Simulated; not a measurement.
# Monolayer SnO: surface electronic structure, part 2 of 2

Wanted: the bands by layer, the work function or ionisation potential, and valence spectra of monolayer SnO.

DFT, PBE, plane-wave PAW, default files, scalar-relativistic (the session's first sound run).

So far, gap on the k-mesh (eV): step 3 (relaxing the atoms) 3.11.

## Step 4: Bands by layer (continued)

Regions along c: top from 10.3 to 13.8 Å, middle from 7.3 to 10.0 Å.

States with weight above 0.08 nearest the zero at M of the zone, within the window kept, -6.4 to 6.5 eV (levels that the program groups as degenerate share a row):

```tsv
E (eV)	weight, total	weight, top	weight, middle
-3.83	2.00	0.06	1.79
-0.99	2.00	0.00	1.99
-0.66	2.00	0.50	0.77
3.13	2.00	0.45	0.81
5.24	2.00	0.57	0.68
```

States with weight above 0.08 nearest the zero at Γ of the zone, within the window kept, -6.4 to 6.5 eV (levels that the program groups as degenerate share a row):

```tsv
E (eV)	weight, total	weight, top	weight, middle
-4.63	2.00	0.02	1.92
-3.70	1.00	0.24	0.39
-2.05	1.00	0.01	0.97
-1.64	2.00	0.01	1.96
-0.04	1.00	0.23	0.49
3.14	1.00	0.23	0.51
3.23	1.00	0.12	0.74
5.25	1.00	0.11	0.08
5.42	1.00	0.24	0.12
5.65	2.00	0.33	1.05
```

States with weight above 0.08 nearest the zero at X of the zone, within the window kept, -6.4 to 6.5 eV (levels that the program groups as degenerate share a row):

```tsv
E (eV)	weight, total	weight, top	weight, middle
-5.98	2.00	0.14	1.60
-3.67	2.00	0.06	1.81
-3.26	2.00	0.02	1.94
-0.52	2.00	0.46	0.92
3.23	2.00	0.53	0.73
5.84	2.00	0.40	1.14
```

The largest force component on a free atom is 0.039 eV/Å, a little over the usual target of 0.03 eV/Å.

## Step 5: With spin–orbit coupling

This step: DFT, PBE, plane-wave PAW, default files, with spin-orbit coupling.

Spin–orbit coupling splits and shifts levels of heavy atoms, so the bands are solved again with spinors.

The input, input.yaml:

```yaml
crystal:
  lattice:
    - [3.818816308, 0.0, 0.0]
    - [0.0, 3.818816308, 0.0]
    - [0.0, 0.0, 17.29357104]
  atoms:
    - { symbol: Sn, position: [0.5, 0.0, 0.568386576] }
    - { symbol: O, position: [0.5, 0.5, 0.5] }
    - { symbol: O, position: [0.0, 0.0, 0.5] }
    - { symbol: Sn, position: [0.0, 0.5, 0.431613424] }
kpoints:
  mp_grid: { grid: [8, 8, 1] }
  band_path:
    path: [[0.5, 0.5, 0.0], [0.0, 0.0, 0.0], [0.5, 0.0, 0.0], [0.5, 0.5, 0.0]]
    npoints: 20
scf:
  occupations: { method: fermi_dirac, width: 0.02 }
  n_extra_bands: 16
hamiltonian:
  xc: pbe
  pseudopotentials: { kind: paw_fr }
output:
  forces: true
  write_potential: true
  volumetric_format: []
  fatbands: true
magnetization:
  noncollinear: true
  spin_orbit: true
```

On the command line:

```bash
$ dft run input.yaml --threads 2 --pin off --max-ram 4096MiB --backend cpu --events-out ev --progress --plain --runs-dir out
```

Run time: 2.8 min. Hardware: 2 threads of Arm Neoverse V1, shared host; peak memory 1.2 GiB; 5.7 min of CPU time.

Numbers from this step:

```
free energy                                                         : -13187.5210 eV
Fermi energy                                                        : 0.06619 eV
gap on the k-mesh                                                   : 3.043 eV
gap on the path                                                     : 3.034 eV
least direct gap on the path                                        : 3.170 eV
valence top on path                                                 : 0.0079 eV
ionisation potential, upper face                                    : 5.423 eV
upper vacuum level less the lowest empty level (Kohn–Sham affinity) : 2.380 eV
ionisation potential, lower face                                    : 5.423 eV
```

Electronic bands along the path, in eV, zero at the valence-band maximum; v1 is the highest filled band, c1 the lowest empty one:

```tsv
point	v4	v3	v2	v1
M	-0.66	-0.66	-0.66	-0.66
halfway	-1.27	-1.27	-0.03	-0.03
Γ	-1.61	-1.61	-0.04	-0.04
halfway	-1.48	-1.48	0.00	0.00
X	-0.52	-0.52	-0.52	-0.52
halfway	-0.56	-0.56	-0.55	-0.55
M	-0.66	-0.66	-0.66	-0.66
```

The two runs compared:

```tsv
quantity	this run	base run	difference
ionisation potential, upper face (eV)	5.4231	5.4138	0.00930
upper vacuum level less the lowest empty level (Kohn–Sham affinity) (eV)	2.3797	2.3601	0.0196
gap on the k-mesh (eV)	3.0434	3.0538	-0.0104
```

## Step 6: A slab without images along the normal

This step: DFT, PBE, plane-wave PAW, default files, scalar-relativistic.

Cutting the Coulomb interaction along the normal removes the images by another route.

The input, input.yaml:

```yaml
crystal:
  lattice:
    - [3.818816308, 0.0, 0.0]
    - [0.0, 3.818816308, 0.0]
    - [0.0, 0.0, 17.29357104]
  atoms:
    - { symbol: Sn, position: [0.5, 0.0, 0.568386576] }
    - { symbol: O, position: [0.5, 0.5, 0.5] }
    - { symbol: O, position: [0.0, 0.0, 0.5] }
    - { symbol: Sn, position: [0.0, 0.5, 0.431613424] }
  periodic: [true, true, false]
kpoints:
  mp_grid: { grid: [8, 8, 1] }
scf:
  occupations: { method: fermi_dirac, width: 0.02 }
  n_extra_bands: 8
hamiltonian:
  xc: pbe
  pseudopotentials: { kind: paw }
output:
  forces: true
  write_potential: true
  volumetric_format: []
  dos:
    projected: true
    de: 0.05
    e_range: [-30, 12]
    method: { smearing: { sigma: 0.12, scheme: gaussian } }
```

It took 8.7 s on 2 threads; peak memory 0.61 GiB; 17 s of CPU time.

Numbers from this step:

```yaml
free_energy: -13183.2625 eV
fermi_energy: -3.872 eV
gap_on_the_k_mesh: 3.054 eV
ionisation_potential_upper_face: 5.414 eV
upper_vacuum_level_less_the_lowest_empty_level_kohn_sham_affinity: 2.360 eV
ionisation_potential_lower_face: 5.414 eV
```

The DOS has structure finer than the step of the table below, so its rows give means over 2 eV, whole bins alone (the curve runs from -22.4 to 6.02 eV). Peaks (eV: height): total -20.1: 59.7; O 2p -4.5: 2.60, -3.9: 2.48, -1.8: 2.56, -1.5: 2.65; Sn 5s -6.8: 2.17, -6.3: 0.905, -0.6: 1.30, -0.1: 1.16; Sn 5p 3.2: 3.94, 3.8: 2.35, 5.3: 3.50, 5.6: 3.60; O 2s -20.5: 1.27, -17.2: 2.23, -16.8: 2.46, -16.5: 1.56.

DOS against E, zero at the valence-band maximum; means over each step; values in states/eV/cell:

```tsv
E (eV)	total	O 2p	Sn 5s	Sn 5p	O 2s	Sn 4d
-20	10.00	0.0287	0.00669	0.0261	0.185	9.75
-18	1.16	0.00556	0.0723	0.160	0.801	0.118
-16	0.839	0.00214	0.00562	0.0613	0.671	0.0965
-14	0	0	0	0	0	0
-12	0	0	0	0	0	0
-10	0	0	0	0	0	0
-8	0.316	0.167	0.137	0.00912	0.00180	9.0e-4
-6	1.37	0.641	0.657	0.0184	0.0471	0.00274
-4	2.58	1.80	0.220	0.474	0.0522	0.0130
-2	2.32	1.81	0.155	0.303	0.0199	0.00938
0	1.42	0.537	0.427	0.443	0.00228	8.9e-4
2	0.0315	6.7e-4	0.00127	0.0238	0.00353	0
4	2.35	0.273	0.139	1.57	0.146	0.00196
```

Maxima picked by a test of local sharpness, so broad peaks and shoulders can be missing; peaks within 0.45 eV of a curve's cut are left out. Valence peaks, by row:

```tsv
photon energy (eV)	binding energy (eV)	height (% of the maximum within 13 eV)	main shell	its share (%)
40.8	20.16	370.6	Sn 4d	98.82
40.8	6.809	48.89	O 2p	93.53
40.8	4.459	82.81	O 2p	95.61
40.8	3.909	91.33	O 2p	96.09
40.8	3.309	80.51	O 2p	97.05
40.8	2.559	79.18	O 2p	97.58
40.8	1.509	100	O 2p	97.38
40.8	0.5586	45.12	O 2p	91.43
40.8	0.05861	59.85	O 2p	93.22
1254	20.16	4303	Sn 4d	99.34
1254	6.809	88.35	Sn 5s	70.81
1254	5.559	48.11	Sn 5s	52.84
1254	4.559	72.75	Sn 5s	27.39
1254	4.009	73.76	Sn 5p	27.07
1254	2.609	39.31	O 2p	34.87
1254	1.459	64.23	Sn 5s	30.23
1254	1.009	77.56	Sn 5s	44.1
1254	0.5586	94.2	Sn 5s	54.53
1254	0.1086	100	Sn 5s	49.96
1487	20.16	3889	Sn 4d	99.34
1487	6.809	87.45	Sn 5s	74.44
1487	5.559	46.56	Sn 5s	56.8
1487	4.559	68.75	Sn 5s	30.16
1487	4.009	69.59	Sn 5s	29.44
1487	2.609	35.07	O 2p	29.76
1487	1.459	60.25	Sn 5s	33.53
1487	1.009	75.76	Sn 5s	46.98
1487	0.5586	94.66	Sn 5s	56.47
1487	0.1086	100	Sn 5s	51.98
5415	20.16	1070	Sn 4d	98.94
5415	6.809	90.58	Sn 5s	92.73
5415	5.609	41.12	Sn 5s	83.59
5415	4.609	50.28	Sn 5s	54.2
5415	4.009	50.79	Sn 5s	52.03
5415	0.9586	69.45	Sn 5s	67.15
5415	0.5586	97.16	Sn 5s	70.98
5415	0.1086	100	Sn 5s	67.07
```

From the valence-band maximum. The planar mean, electrostatic potential by z:

```tsv
z (Å)	planar mean, electrostatic potential (eV)
0	5.41
1	5.41
2	5.41
3	5.41
4	5.41
5	5.33
6	4.38
7	-0.922
8	-2.40
9	-5.52
10	0.103
11	3.32
12	5.24
13	5.40
14	5.41
15	5.41
16	5.41
17	5.41
18	5.41
19	5.41
20	5.41
21	5.41
22	5.41
23	5.41
24	5.41
25	5.41
26	5.41
27	5.41
28	5.41
```

Spectra as before, but with a recipe of its own (widths, and in some runs the light), which changes peak heights and what is resolved: Gaussian 0.2 eV, Lorentzian 0.2 eV plus 0.05 times the binding energy, unpolarised light, analyser at 60°, emission 60° from the normal, Fermi edge at 300 K; some photon energies differ too.

The two runs compared:

```tsv
quantity	this run	base run	difference
gap on the k-mesh (eV)	3.0537	3.0538	-5.5e-5
```

The ionisation potential, upper vacuum level less the lowest empty level (Kohn–Sham affinity) and gap on the k-mesh move by 0.00 eV at most against the base run, so this change doesn't matter for them.

## Step 7: What came out

```json
{
 "ionisation potential": "5.41 eV",
 "electron affinity (Kohn–Sham)": "2.36 eV"
}
```

In words: The valence top of monolayer SnO lies 5.41 eV below the vacuum and the lowest empty level 2.36 eV without spin–orbit coupling (5.42 and 2.38 eV with it). The gap on the path is indirect, between two points on the line from M to Γ. At 1486.7 eV the valence spectrum has its highest listed peaks within 13 eV at 0.1 eV (Sn 5s), 0.6 eV (Sn 5s), 1.0 eV (Sn 5s), 4.0 eV (mixed, Sn 5s leading) and 6.8 eV (Sn 5s), and the deeper Sn 4d line at 20.2 eV is higher still (without the spin–orbit splitting that a measurement shows). The shell named is the one with most of the intensity, cross sections included, not always the one with most states there. In the main run, from 1486.7 eV towards hard X-rays the Sn 5s share grows by 26 points, as its cross section falls more slowly with photon energy than those of the shells it gains on. With spin-orbit coupling on, the ionisation potential stays within 0.02 eV. With Coulomb interaction cut along the normal, the ionisation potential stays within 0.02 eV. Semilocal functionals put filled localised shells such as Sn 4d too near the top of the filled states. The affinity uses the Kohn–Sham gap, which is too small, so the true affinity is lower and the true ionisation potential usually higher.

[Logs are printed without paths, hosts, clocks, repeated set-up lines and the standing remarks that a program may print on its own settings, such as how far it seeks lower states.]

[Hosts, paths, dates, database ids (printed as entryN), source tags and the programs' standing remarks are cut or masked in the printed files.]

[Maps of the electrostatic potential energy from the program leave out the sawtooth potential of an applied field or a dipole correction, so their vacuum need not be flat; work functions include it.]
